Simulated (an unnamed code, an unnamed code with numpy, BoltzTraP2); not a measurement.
# Carriers in AgCl, part 2 of 2

Aim: where do the bands of AgCl have their extrema, how heavy are electrons and holes, and what Seebeck coefficient follows?

unnamed code; DFT LDA, scalar-relativistic, plane waves, PAW.

So far. Step 6 (Bands over the whole zone): The path shows an indirect gap of 0.27 eV (valence top between Σ0 and Γ, conduction bottom at Γ). The least direct gap is 1.85 eV. Step 9 (Effective masses): The refined gap is 0.274 eV, 4 meV under the value on the ground-state mesh, which misses an extremum.

### 10. Boltzmann transport at constant relaxation time

Boltzmann transport with one relaxation time: doping only moves the chemical potential, and τ drops out of the Seebeck and Hall coefficients.

This step: DFT LDA, scalar-relativistic, plane waves, PAW (unnamed code with numpy post-processing).

This step gave:

* hole density-of-states mass at 300 K: 2.4 m_e, all valleys
* electron density-of-states mass at 300 K: 0.247 m_e, all valleys; rough where light
* gap used: 0.2744 eV

Rigid bands, constant relaxation time; rows that the mesh does not resolve are left out. Transport, by row, the first 40 of 46 rows:

```tsv
T (K)	doping (cm^-3, + holes)	mu - E_VBM (eV)	S x (uV/K)	S y (uV/K)	S z (uV/K)	sigma/tau x (1/(Ω m s))	sigma/tau y (1/(Ω m s))	sigma/tau z (1/(Ω m s))	kappa_e/tau x (W/(m K s))	kappa_e/tau y (W/(m K s))	kappa_e/tau z (W/(m K s))	S² sigma/tau x (W/(m K² s))	S² sigma/tau y (W/(m K² s))	S² sigma/tau z (W/(m K² s))	R_H, B along z (cm³/C)	Lorenz number (1e-8 V²/K²)	conductivity mass (m_e)	minority/majority carriers	mean S with tau ~ 1/DOS (uV/K)
300	-1.00e21	1.382	-9	-8.1	-7.6	8.02e19	4.68e19	7.19e19	5.97e14	3.41e14	5.33e14	6.48e9	3.06e9	4.16e9	-0.00617	2.47	0.425	5.70e-25	0
300	-3.00e20	0.8496	-19.7	-18.4	-20.3	3.08e19	1.91e19	2.92e19	2.29e14	1.39e14	2.15e14	1.19e10	6.50e9	1.21e10	-0.0208	2.46	0.321	1.70e-15	-7.7
300	-1.00e20	0.5703	-36.6	-36.5	-36	1.17e19	7.22e18	1.15e19	8.45e13	5.16e13	8.05e13	1.57e10	9.60e9	1.49e10	-0.0624	2.37	0.278	2.50e-10	-20.4
300	-3.00e19	0.409	-74.9	-75.8	-74.1	3.80e18	2.30e18	3.75e18	2.56e13	1.54e13	2.49e13	2.13e10	1.32e10	2.06e10	-0.208	2.23	0.257	4.20e-7	-47
300	-1.00e19	0.3325	-136.2	-137	-135.9	1.31e18	7.86e17	1.30e18	8.03e12	4.85e12	7.90e12	2.43e10	1.48e10	2.40e10	-0.623	2.04	0.249	2.40e-5	-99.5
300	-3.00e18	0.2824	-224.3	-225.4	-224.1	3.99e17	2.38e17	3.94e17	2.33e12	1.38e12	2.31e12	2.01e10	1.21e10	1.98e10	-2.08	1.94	0.246	5.60e-4	-180.7
300	-1.00e18	0.2484	-311.3	-314.7	-310.6	1.34e17	8.01e16	1.33e17	8.85e11	4.54e11	9.16e11	1.30e10	7.93e9	1.28e10	-6.18	2.16	0.245	0.0062	-266.8
300	-1.00e17	0.1962	-366	-474.5	-330.2	2.14e16	1.18e16	2.18e16	1.00e12	8.26e10	1.27e12	2.87e9	2.65e9	2.38e9	-38.7	14.3	-	0.32	-425.4
300	1.00e17	0.1667	52.4	-539	154.3	1.19e16	3.90e15	1.38e16	1.68e12	7.37e10	1.91e12	32600000	1.13e9	3.28e8	-67.6	41.3	-	0.32	-492.8
300	1.00e18	0.117	575	-10.1	574.6	3.86e16	1.32e15	5.21e16	7.40e11	1.60e11	7.82e11	1.28e10	135000	1.72e10	-5.56	6.09	0.925	0.0069	5.2
300	3.00e18	0.0885	509.8	329.7	501.6	1.13e17	2.45e15	1.53e17	8.89e11	9.39e10	1.03e12	2.93e10	2.67e8	3.85e10	1.35	2.51	0.947	7.70e-4	362.1
300	1.00e19	0.0567	410.2	312.7	400.9	3.74e17	7.40e15	5.08e17	2.46e12	6.46e10	2.96e12	6.30e10	7.24e8	8.16e10	0.598	2.05	0.951	6.80e-5	351.7
300	3.00e19	0.0264	317.8	229.8	308.1	1.12e18	2.04e16	1.52e18	7.35e12	1.27e11	8.86e12	1.13e11	1.08e9	1.44e11	0.203	2.05	0.954	7.00e-6	268.2
300	1.00e20	-0.0117	221	144.6	210.1	3.74e18	5.30e16	5.00e18	2.58e13	4.25e11	3.09e13	1.83e11	1.11e9	2.21e11	0.0579	2.17	0.962	4.80e-7	171.7
300	3.00e20	-0.0598	148.6	135.5	134.8	1.14e19	1.06e17	1.46e19	8.75e13	1.28e12	1.03e14	2.52e11	1.94e9	2.66e11	0.0151	2.45	0.969	2.50e-8	86.3
300	1.00e21	-0.1405	101	123.1	89.5	4.24e19	4.74e17	4.74e19	2.92e14	3.10e12	3.31e14	4.33e11	7.18e9	3.79e11	0.00281	2.31	0.937	3.30e-10	42.5
600	-3.00e20	0.8445	-37.1	-36.7	-35.8	3.08e19	1.90e19	2.91e19	4.40e14	2.70e14	4.15e14	4.25e10	2.55e10	3.73e10	-0.0207	2.37	0.321	7.50e-8	-15.2
600	-1.00e20	0.5623	-70.5	-71.2	-69.4	1.16e19	7.14e18	1.13e19	1.57e14	9.61e13	1.51e14	5.79e10	3.62e10	5.42e10	-0.0623	2.25	0.282	5.20e-5	-41.2
600	-3.00e19	0.3929	-132.8	-135.4	-131.2	3.74e18	2.27e18	3.67e18	4.95e13	2.80e13	4.89e13	6.60e10	4.16e10	6.33e10	-0.207	2.18	0.263	0.0046	-94
600	-1.00e19	0.3047	-187.1	-208.7	-181.9	1.40e18	8.26e17	1.38e18	3.25e13	9.84e12	3.48e13	4.89e10	3.60e10	4.57e10	-0.567	3.56	-	0.071	-161.6
600	-3.00e18	0.2543	-164.7	-267.4	-145.6	7.23e17	3.89e17	7.31e17	4.57e13	4.97e12	5.07e13	1.96e10	2.78e10	1.55e10	-1.1	9.16	-	0.4	-217.7
600	-1.00e18	0.2375	-118.7	-288.4	-91	5.98e17	2.95e17	6.15e17	5.37e13	4.09e12	5.92e13	8.43e9	2.45e10	5.09e9	-1.33	12.9	-	0.74	-237.9
600	-1.00e17	0.2299	-87.9	-297.7	-56.2	5.57e17	2.60e17	5.78e17	5.74e13	3.80e12	6.29e13	4.30e9	2.30e10	1.83e9	-1.43	14.8	-	0.97	-246.9
600	1.00e17	0.2282	-80.2	-299.7	-47.7	5.49e17	2.52e17	5.71e17	5.82e13	3.74e12	6.37e13	3.53e9	2.27e10	1.30e9	-1.45	15.3	-	0.97	-248.8
600	1.00e18	0.2209	-42.3	-308.5	-6.6	5.20e17	2.23e17	5.47e17	6.15e13	3.53e12	6.66e13	9.32e8	2.12e10	24000000	-1.53	17	-	0.74	-257.2
600	3.00e18	0.2055	53.2	-325.1	92.1	4.86e17	1.71e17	5.25e17	6.62e13	3.28e12	7.02e13	1.37e9	1.81e10	4.45e9	-1.62	19.7	-	0.42	-272.9
600	1.00e19	0.1659	301.9	-341.3	320.3	5.77e17	8.74e16	6.67e17	5.96e13	3.71e12	5.99e13	5.26e10	1.02e10	6.84e10	-1.29	15.4	-	0.095	-285.4
600	3.00e19	0.1124	395.5	-173.9	385.5	1.26e18	4.53e16	1.51e18	4.02e13	5.82e12	4.14e13	1.98e11	1.37e9	2.25e11	-0.381	5.17	0.91	0.013	-125
600	1.00e20	0.0465	328.5	204	312.4	4.04e18	5.80e16	4.82e18	5.90e13	4.99e12	6.61e13	4.36e11	2.41e9	4.70e11	-0.00126	2.43	0.95	0.0011	155
600	3.00e20	-0.0219	244.4	258.2	228.9	1.22e19	1.47e17	1.42e19	1.56e14	4.43e12	1.78e14	7.32e11	9.80e9	7.46e11	0.0076	2.12	0.952	9.70e-5	155.1
600	1.00e21	-0.1182	157.7	203.8	147.3	4.26e19	5.42e17	4.63e19	4.94e14	1.06e13	5.53e14	1.06e12	2.25e10	1.00e12	0.00144	1.97	0.946	4.50e-6	98.1
900	-3.00e20	0.836	-55.4	-54.5	-53.3	3.05e19	1.88e19	2.88e19	6.35e14	3.85e14	5.95e14	9.36e10	5.57e10	8.19e10	-0.0207	2.3	0.325	3.80e-5	-23.7
900	-1.00e20	0.5491	-99.8	-101.9	-97.9	1.15e19	7.05e18	1.11e19	2.36e14	1.35e14	2.28e14	1.15e11	7.32e10	1.06e11	-0.062	2.25	0.287	0.0046	-62.4
900	-3.00e19	0.3794	-136.7	-169.6	-130.9	4.28e18	2.51e18	4.20e18	1.76e14	4.67e13	1.82e14	8.01e10	7.22e10	7.19e10	-0.176	4.09	-	0.12	-122.6
900	-1.00e19	0.3149	-99.3	-208.7	-85.7	2.77e18	1.45e18	2.76e18	2.38e14	2.96e13	2.50e14	2.73e10	6.33e10	2.03e10	-0.274	8.23	-	0.49	-159.7
900	-3.00e18	0.2924	-60.4	-223.3	-42.9	2.44e18	1.18e18	2.46e18	2.70e14	2.60e13	2.82e14	8.91e9	5.87e10	4.53e9	-0.312	10.6	-	0.81	-174.3
900	-1.00e18	0.2861	-46.4	-227.3	-27.8	2.37e18	1.11e18	2.40e18	2.79e14	2.53e13	2.90e14	5.10e9	5.72e10	1.86e9	-0.321	11.2	-	0.93	-178.3
900	-1.00e17	0.2834	-39.7	-229.1	-20.7	2.34e18	1.08e18	2.38e18	2.82e14	2.50e13	2.94e14	3.69e9	5.66e10	1.02e9	-0.325	11.5	-	0.99	-180.1
900	1.00e17	0.2828	-38.2	-229.5	-19.1	2.33e18	1.07e18	2.37e18	2.83e14	2.49e13	2.95e14	3.41e9	5.64e10	8.67e8	-0.326	11.6	-	0.99	-180.5
900	1.00e18	0.28	-31.3	-231.2	-11.8	2.31e18	1.04e18	2.35e18	2.87e14	2.46e13	2.98e14	2.26e9	5.57e10	3.26e8	-0.329	11.9	-	0.93	-182.3
```

Mean of the diagonal. Seebeck coefficient against p-type doping:

```tsv
p-type doping (cm^-3)	300 K (μV/K)	600 K (μV/K)	900 K (μV/K)
1.0e17	-111	-142	-95.6
1.0e18	380	-119	-91.4
3.0e18	447	-59.9	-81.7
1.0e19	375	93.6	-44.2
3.0e19	285	202	52.5
1.0e20	192	282	168
3.0e20	140	244	253
1.0e21	104	170	225
```

The density of states by energy, zero at the valence-band maximum; read off at these points:

```tsv
energy (eV)	density of states (states/eV/cell)
-1.50	5.35
-1.48	5.6
-1.40	4.79
-1.30	3.95
-1.20	3.89
-1.10	3.58
-1.00	3.77
-0.90	3.80
-0.80	4.46
-0.78	4.63
-0.70	3.74
-0.60	2.86
-0.50	2.08
-0.40	1.63
-0.30	1.45
-0.20	1.32
-0.10	0.439
0.00	0.056
0.10	0
0.20	0
0.30	0.00900
0.40	0.025
0.50	0.028
0.60	0.0490
0.70	0.0440
0.80	0.056
0.90	0.067
1.00	0.079
1.10	0.084
1.20	0.107
1.30	0.119
1.40	0.118
1.50	0.171
1.60	0.192
1.70	0.217
```

The hot, lightly doped rows show conduction by both carriers. Its onset is set by the gap, which a semilocal level does not get right.

Settings: bands on 14×14×12 points, 2399 star functions (5 a point), sums on 88×88×77; no shift of the gap.

The thermal density-of-states mass of electrons, 0.25 mₑ, agrees with 0.24 mₑ from the curvature and the valley count.

### 11. BoltzTraP2

BoltzTraP2 reads the same dense bands, as an independent check.

This step: DFT LDA, scalar-relativistic, plane waves, PAW; rigid bands, constant relaxation time (BoltzTraP2 26.3.1).

The run is started by

```console
$ btp2 -vv -n 2 interpolate -m 8 -e -0.1 -E 0.1 boltztrap.boltztrap
$ btp2 -vv -n 2 integrate interpolation.bt2 300:1000:300
```

Run time: 7.2 s. Hardware: 2 threads of Intel Xeon Platinum 8488C (Sapphire Rapids), shared host; peak memory 2.6 GiB; 8.4 s of CPU time.

Resolved: 1.6 or more steps of the interpolation mesh to the thermal or Fermi wavevector, and some 400 points in the thermal shell; interpolated between the rows of .condtens and .halltens to the stated doping. Transport, by row:

```tsv
T (K)	doping (cm^-3, + holes)	mu - E_VBM (eV)	S x (uV/K)	S y (uV/K)	S z (uV/K)	sigma/tau x (1/(Ω m s))	sigma/tau y (1/(Ω m s))	sigma/tau z (1/(Ω m s))	kappa_e/tau x (W/(m K s))	kappa_e/tau y (W/(m K s))	kappa_e/tau z (W/(m K s))	R_H xyz, B along z (cm³/C)	resolved by the mesh
300	-1.00e21	1.382	-8.7	-11.5	-15.1	7.70e19	4.61e19	7.25e19	6.18e14	3.49e14	5.41e14	-0.00632	yes
300	-3.00e20	0.8501	-32.2	-16.6	-15.7	2.91e19	1.90e19	2.48e19	2.35e14	1.40e14	2.44e14	-0.0209	no
300	-1.00e20	0.5692	-22.8	-32.4	-28.7	1.12e19	7.18e18	1.21e19	8.95e13	5.21e13	7.82e13	-0.0632	no
300	-3.00e19	0.4096	-68.5	-75.3	-72.3	3.96e18	2.30e18	3.93e18	2.47e13	1.57e13	2.26e13	-0.209	no
300	-1.00e19	0.3333	-140.4	-135.2	-134.4	1.28e18	8.04e17	1.25e18	8.27e12	4.84e12	8.53e12	-0.61	no
300	-1.00e18	0.2491	-303.5	-321.2	-313.6	1.38e17	7.90e16	1.31e17	9.54e11	4.30e11	8.47e11	-6.27	no
300	1.00e18	0.1168	577.5	7.1	575.6	3.82e16	1.32e15	5.26e16	7.35e11	1.58e11	7.59e11	-5.92	yes
300	1.00e19	0.0566	413	308.8	400.4	3.71e17	7.57e15	5.13e17	2.41e12	6.62e10	2.97e12	0.558	yes
300	3.00e19	0.0262	320.3	226.8	307.7	1.12e18	2.08e16	1.53e18	7.20e12	1.29e11	8.90e12	0.192	yes
300	1.00e20	-0.0119	222.4	143.1	209.7	3.75e18	5.33e16	5.06e18	2.54e13	4.33e11	3.09e13	0.0555	yes
300	3.00e20	-0.06	147.7	136.8	133.7	1.15e19	1.06e17	1.47e19	8.72e13	1.28e12	1.04e14	0.0146	yes
300	1.00e21	-0.1406	101.8	123.6	90.5	4.22e19	4.76e17	4.72e19	2.93e14	3.11e12	3.32e14	0.0028	yes
600	-1.00e21	1.378	-17.8	-15.4	-19	8.00e19	4.65e19	7.24e19	1.18e15	6.69e14	1.03e15	-0.00617	yes
600	-3.00e20	0.8447	-39.2	-36.5	-36.4	3.05e19	1.89e19	2.85e19	4.42e14	2.71e14	4.31e14	-0.0208	yes
600	-1.00e20	0.5623	-69.6	-70.8	-67.6	1.16e19	7.14e18	1.14e19	1.60e14	9.62e13	1.50e14	-0.0623	no
600	-3.00e19	0.3935	-132.5	-135.3	-132	3.78e18	2.28e18	3.67e18	4.97e13	2.82e13	4.88e13	-0.206	no
600	-1.00e19	0.3055	-187.7	-208.1	-182.8	1.41e18	8.34e17	1.38e18	3.25e13	9.90e12	3.48e13	-0.562	no
600	-1.00e18	0.2401	-126	-285.9	-97.8	6.14e17	3.07e17	6.23e17	5.24e13	4.17e12	5.78e13	-1.29	no
600	1.00e18	0.2211	-42.9	-309.2	-4.5	5.19e17	2.23e17	5.42e17	6.13e13	3.50e12	6.63e13	-1.53	no
600	1.00e19	0.1658	301.5	-341.1	321.7	5.78e17	8.69e16	6.68e17	5.93e13	3.71e12	5.91e13	-1.28	yes
600	3.00e19	0.1123	395.2	-170.7	385	1.26e18	4.54e16	1.52e18	4.03e13	5.80e12	4.13e13	-0.377	yes
600	1.00e20	0.0464	328.6	202.9	311.9	4.04e18	5.83e16	4.83e18	5.90e13	4.98e12	6.64e13	-0.00326	yes
600	3.00e20	-0.022	244.5	258.1	228.6	1.23e19	1.47e17	1.43e19	1.56e14	4.44e12	1.79e14	0.0073	yes
600	1.00e21	-0.1182	157.8	203.7	147.3	4.26e19	5.44e17	4.63e19	4.93e14	1.06e13	5.53e14	0.00139	yes
900	-1.00e21	1.371	-28.8	-23.2	-27	7.98e19	4.60e19	7.15e19	1.73e15	9.62e14	1.54e15	-0.00619	yes
900	-3.00e20	0.8361	-55.6	-54.5	-53.6	3.04e19	1.87e19	2.87e19	6.37e14	3.86e14	6.00e14	-0.0208	yes
900	-1.00e20	0.5492	-99.7	-101.8	-97.5	1.15e19	7.05e18	1.11e19	2.37e14	1.35e14	2.28e14	-0.062	yes
900	-3.00e19	0.3799	-136.6	-169.5	-131.5	4.30e18	2.52e18	4.20e18	1.76e14	4.68e13	1.81e14	-0.175	no
900	-1.00e19	0.3158	-100.2	-208.2	-86.7	2.79e18	1.46e18	2.77e18	2.37e14	2.98e13	2.49e14	-0.273	no
900	-1.00e18	0.2889	-52.3	-225.7	-33.8	2.40e18	1.14e18	2.42e18	2.75e14	2.56e13	2.87e14	-0.317	no
900	1.00e18	0.2803	-31.6	-231.2	-11.6	2.31e18	1.04e18	2.34e18	2.86e14	2.46e13	2.98e14	-0.329	no
900	1.00e19	0.254	47.7	-246.8	70.4	2.15e18	8.01e17	2.22e18	3.15e14	2.29e13	3.22e14	-0.352	no
900	3.00e19	0.2094	201.9	-261.9	218.4	2.29e18	5.06e17	2.46e18	3.14e14	2.41e13	3.13e14	-0.321	yes
900	1.00e20	0.1264	331.1	-153.2	325.9	4.50e18	2.46e17	5.00e18	2.18e14	3.81e13	2.20e14	-0.123	yes
900	3.00e20	0.0346	285.6	197.1	275.4	1.25e19	2.56e17	1.38e19	2.45e14	3.99e13	2.70e14	-0.0112	yes
900	1.00e21	-0.0853	193.5	294	186.3	4.17e19	7.54e17	4.46e19	6.46e14	3.92e13	7.22e14	1.04e-4	yes
```

Where its mesh resolves the carriers it lies within 7 µV/K of the own sums, in the mean over directions.

### 12. Transport again, with the gap or the interpolation changed

Another number of star functions tests whether the interpolation has settled.

This step: DFT LDA, scalar-relativistic, plane waves, PAW (unnamed code with numpy post-processing).

Mean of the diagonal. The Seebeck coefficient by n-type doping:

```tsv
n-type doping (cm^-3)	300 K (μV/K)	600 K (μV/K)	900 K (μV/K)
1.0e17	-390	-147	-96.5
1.0e18	-312	-166	-101
3.0e18	-224	-193	-109
1.0e19	-136	-193	-131
3.0e19	-75.2	-133	-146
1.0e20	-35.8	-70.3	-99.9
3.0e20	-18.2	-36.5	-54.4
1.0e21	-8.6	-	-
```

Mean of the diagonal. The Seebeck coefficient by p-type doping:

```tsv
p-type doping (cm^-3)	300 K (μV/K)	600 K (μV/K)	900 K (μV/K)
1.0e17	-111	-142	-95.6
1.0e18	380	-119	-91.4
3.0e18	447	-59.9	-81.7
1.0e19	375	93.7	-44.2
3.0e19	285	202	52.5
1.0e20	192	282	168
3.0e20	140	244	253
1.0e21	104	170	225
```

The hot, lightly doped rows show conduction by both carriers. Its onset is set by the gap, which a semilocal level does not get right.

Settings: bands on 14×14×12 points, 5556 star functions (12 a point), sums on 112×112×105; no shift of the gap.

For p-type 1e18 cm⁻³ at 900 K the Seebeck coefficient goes from -91 to -91 µV/K.

### 13. Results

```json
{"gap": "0.274 eV, indirect", "valence-band maximum": "Γ–Σ0 at 0.87", "conduction-band minimum": "Γ", "electron masses (mₑ)": "0.202, 0.205, 0.347", "hole masses (mₑ)": "0.461, 0.692, 7.97", "hole valleys": "2", "Seebeck coefficient at 300 K, n-type 1e19 cm⁻³ (x, y, z)": "-136, -137, -136 µV/K", "Seebeck coefficient at 300 K, p-type 1e19 cm⁻³ (x, y, z)": "410, 313, 401 µV/K"}
```

AgCl has an indirect gap of 0.27 eV at this level, from Γ–Σ0 at 0.87 to Γ, with conductivity masses of 0.24 mₑ (from the curvature) for electrons and 0.80 mₑ for holes. The conduction valley is anisotropic: its heaviest mass is 1.7 times its lightest. At 1e20 cm⁻³ and 300 K the power factor over τ is larger for holes, by a factor of 10; equal relaxation times are assumed, which favours heavy bands. At low doping and high temperature, carriers excited across this gap cut the Seebeck coefficient and raise the Lorenz number. BoltzTraP2 and the finer own interpolation differ by 0 µV/K in the median over 19 shared points, 7 at most. Semilocal functionals usually give gaps that are too small, and light masses that are too light along with them. Spin–orbit coupling is left out, which can shift and split bands of the heavier elements.

[Launcher and loader lines and one remark on files are left out of these logs.]

[Logs are printed without paths, hosts, clocks, repeated set-up lines and the standing remarks that a program may print on its own settings, such as how far it seeks lower states.]

[Hosts, paths, dates, database ids (printed as entryN), source tags and the programs' standing remarks are cut or masked in the printed files.]
